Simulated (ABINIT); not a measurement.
Entries from a set of simulations; values are calculated unless marked as measured.

## Au (Gold): phonons and their coupling to the electrons

Symmetry: Fm-3m, No. 225, cubic system. Conventional cell: a = 4.080 Å, b = 4.080 Å, c = 4.080 Å, α = 90.00°, β = 90.00°, γ = 90.00°. Nearest to Au lie 12 Au at 2.89 Å.

```
Au
1.0
     0.00000    2.04017    2.04017
     2.04017    0.00000    2.04017
     2.04017    2.04017    0.00000
Au
1
Direct
  0.00000 0.00000 0.00000
```

| Quantity | Value |
| --- | --- |
| method | DFT PBEsol, scalar-relativistic, plane waves, PseudoDojo norm-conserving pseudopotentials |
| program | ABINIT 10.8.3 |
| settings of one run | cutoff 32 Ha, 12×12×12 k-mesh, nonlocal form Legendre, Gaussian occupations, smearing width 0.01 Ha, tolvrs 1.00e-10, 4×4×4 q-mesh |
| notes | The database entry behind the starting cell differs from later determinations by our own check (0.1 to 0.3 % short, probably kX units). The program’s warnings: ASR/=0 not allowed with q/=0 => ASR reset to 0 locally 
. The base run prints -1.6 GPa, mostly the error of a finite basis; the relaxation, with a smoothed and higher cutoff, had brought the cell to rest. An error of this size shows a cutoff that is short for these files. These are harmonic frequencies at zero temperature: anharmonic shifts and linewidths and thermal expansion are left out. Spin-orbit coupling is left out, which can matter for the heavy elements here. In a metal the frequencies hang on the k mesh and the smearing, most of all near Kohn anomalies. |
| space group after relaxation | Fm-3m |
| volume per atom | 17.0 Å³ |
| q mesh | 4×4×4 |
| lowest mode on the q mesh (acoustic ones at the zone centre apart) | 37.7 cm⁻¹ |
| zero-point energy per atom | 16.6 meV |
| heat capacity at 300 K | 24.5 J/(mol atoms K) |
| vibrational entropy at 300 K | 48.3 J/(mol atoms K) |
| electron-phonon coupling constant | 0.162 |
| logarithmic mean frequency weighted by the coupling | 118.2 K |
| density of states at the Fermi level | 0.285 states/eV/cell |
| imaginary modes on the q mesh | none |

These meshes don't fix the electron-phonon coupling of Au (Gold): λ on the q mesh runs from 0.16 to 0.19 with the way of summing, weak coupling throughout. Au (Gold) is dynamically stable on the 4×4×4 mesh; its spectrum reaches 154 cm⁻¹.

Wall times in the study that this comes from, which may hold more runs than are used here (ABINIT, PBEsol, Au, 1 atom), on shared hosts:

| run | k-mesh | cutoff | q-mesh | hardware | runs | wall time |
| --- | --- | --- | --- | --- | --- | --- |
| single point | 8×8×8 | 32 Ha | – | 8 MPI ranks of Arm Neoverse V1 | 1 | 3.3 s |
| relax cell and atoms | 12×12×12 | 40 Ha | – | 8 MPI ranks of Arm Neoverse V1 | 1 | 31 s |
| single point | 12×12×12 | 32 Ha | – | 8 MPI ranks of Arm Neoverse V1 | 1 | 7.4 s |
| zone-centre linear response | 12×12×12 | 32 Ha | – | 8 MPI ranks of Arm Neoverse V1 | 1 | 22 s |
| phonons by linear response | 12×12×12 | 32 Ha | 4×4×4 | 8 MPI ranks of Arm Neoverse V1 | 1 | 25 min |
| phonon dispersion | 12×12×12 | 32 Ha | 4×4×4 | 1 thread of Arm Neoverse V1 | 1 | 0.53 s |
| phonon density of states | 12×12×12 | 32 Ha | 4×4×4 | 1 thread of Arm Neoverse V1 | 1 | 0.63 s |
| non-self-consistent bands | 24×24×24 | 32 Ha | – | 8 MPI ranks of Arm Neoverse V1 | 1 | 21 s |
| electron-phonon coupling | 24×24×24 | 32 Ha | 4×4×4 | 8 MPI ranks of Arm Neoverse V1 | 3 | 39 s to 2 min each |

Each time is that of one step. Some steps read the files of earlier runs, which need not all be listed here.

[Host names and launcher messages were left out of these logs when they were recorded.]

[Logs are printed without paths, hosts, clocks, repeated set-up lines and the standing remarks that a program may print on its own settings, such as how far it seeks lower states.]

[Hosts, paths, dates, database ids (printed as entryN), source tags and the programs' standing remarks are cut or masked in the printed files.]
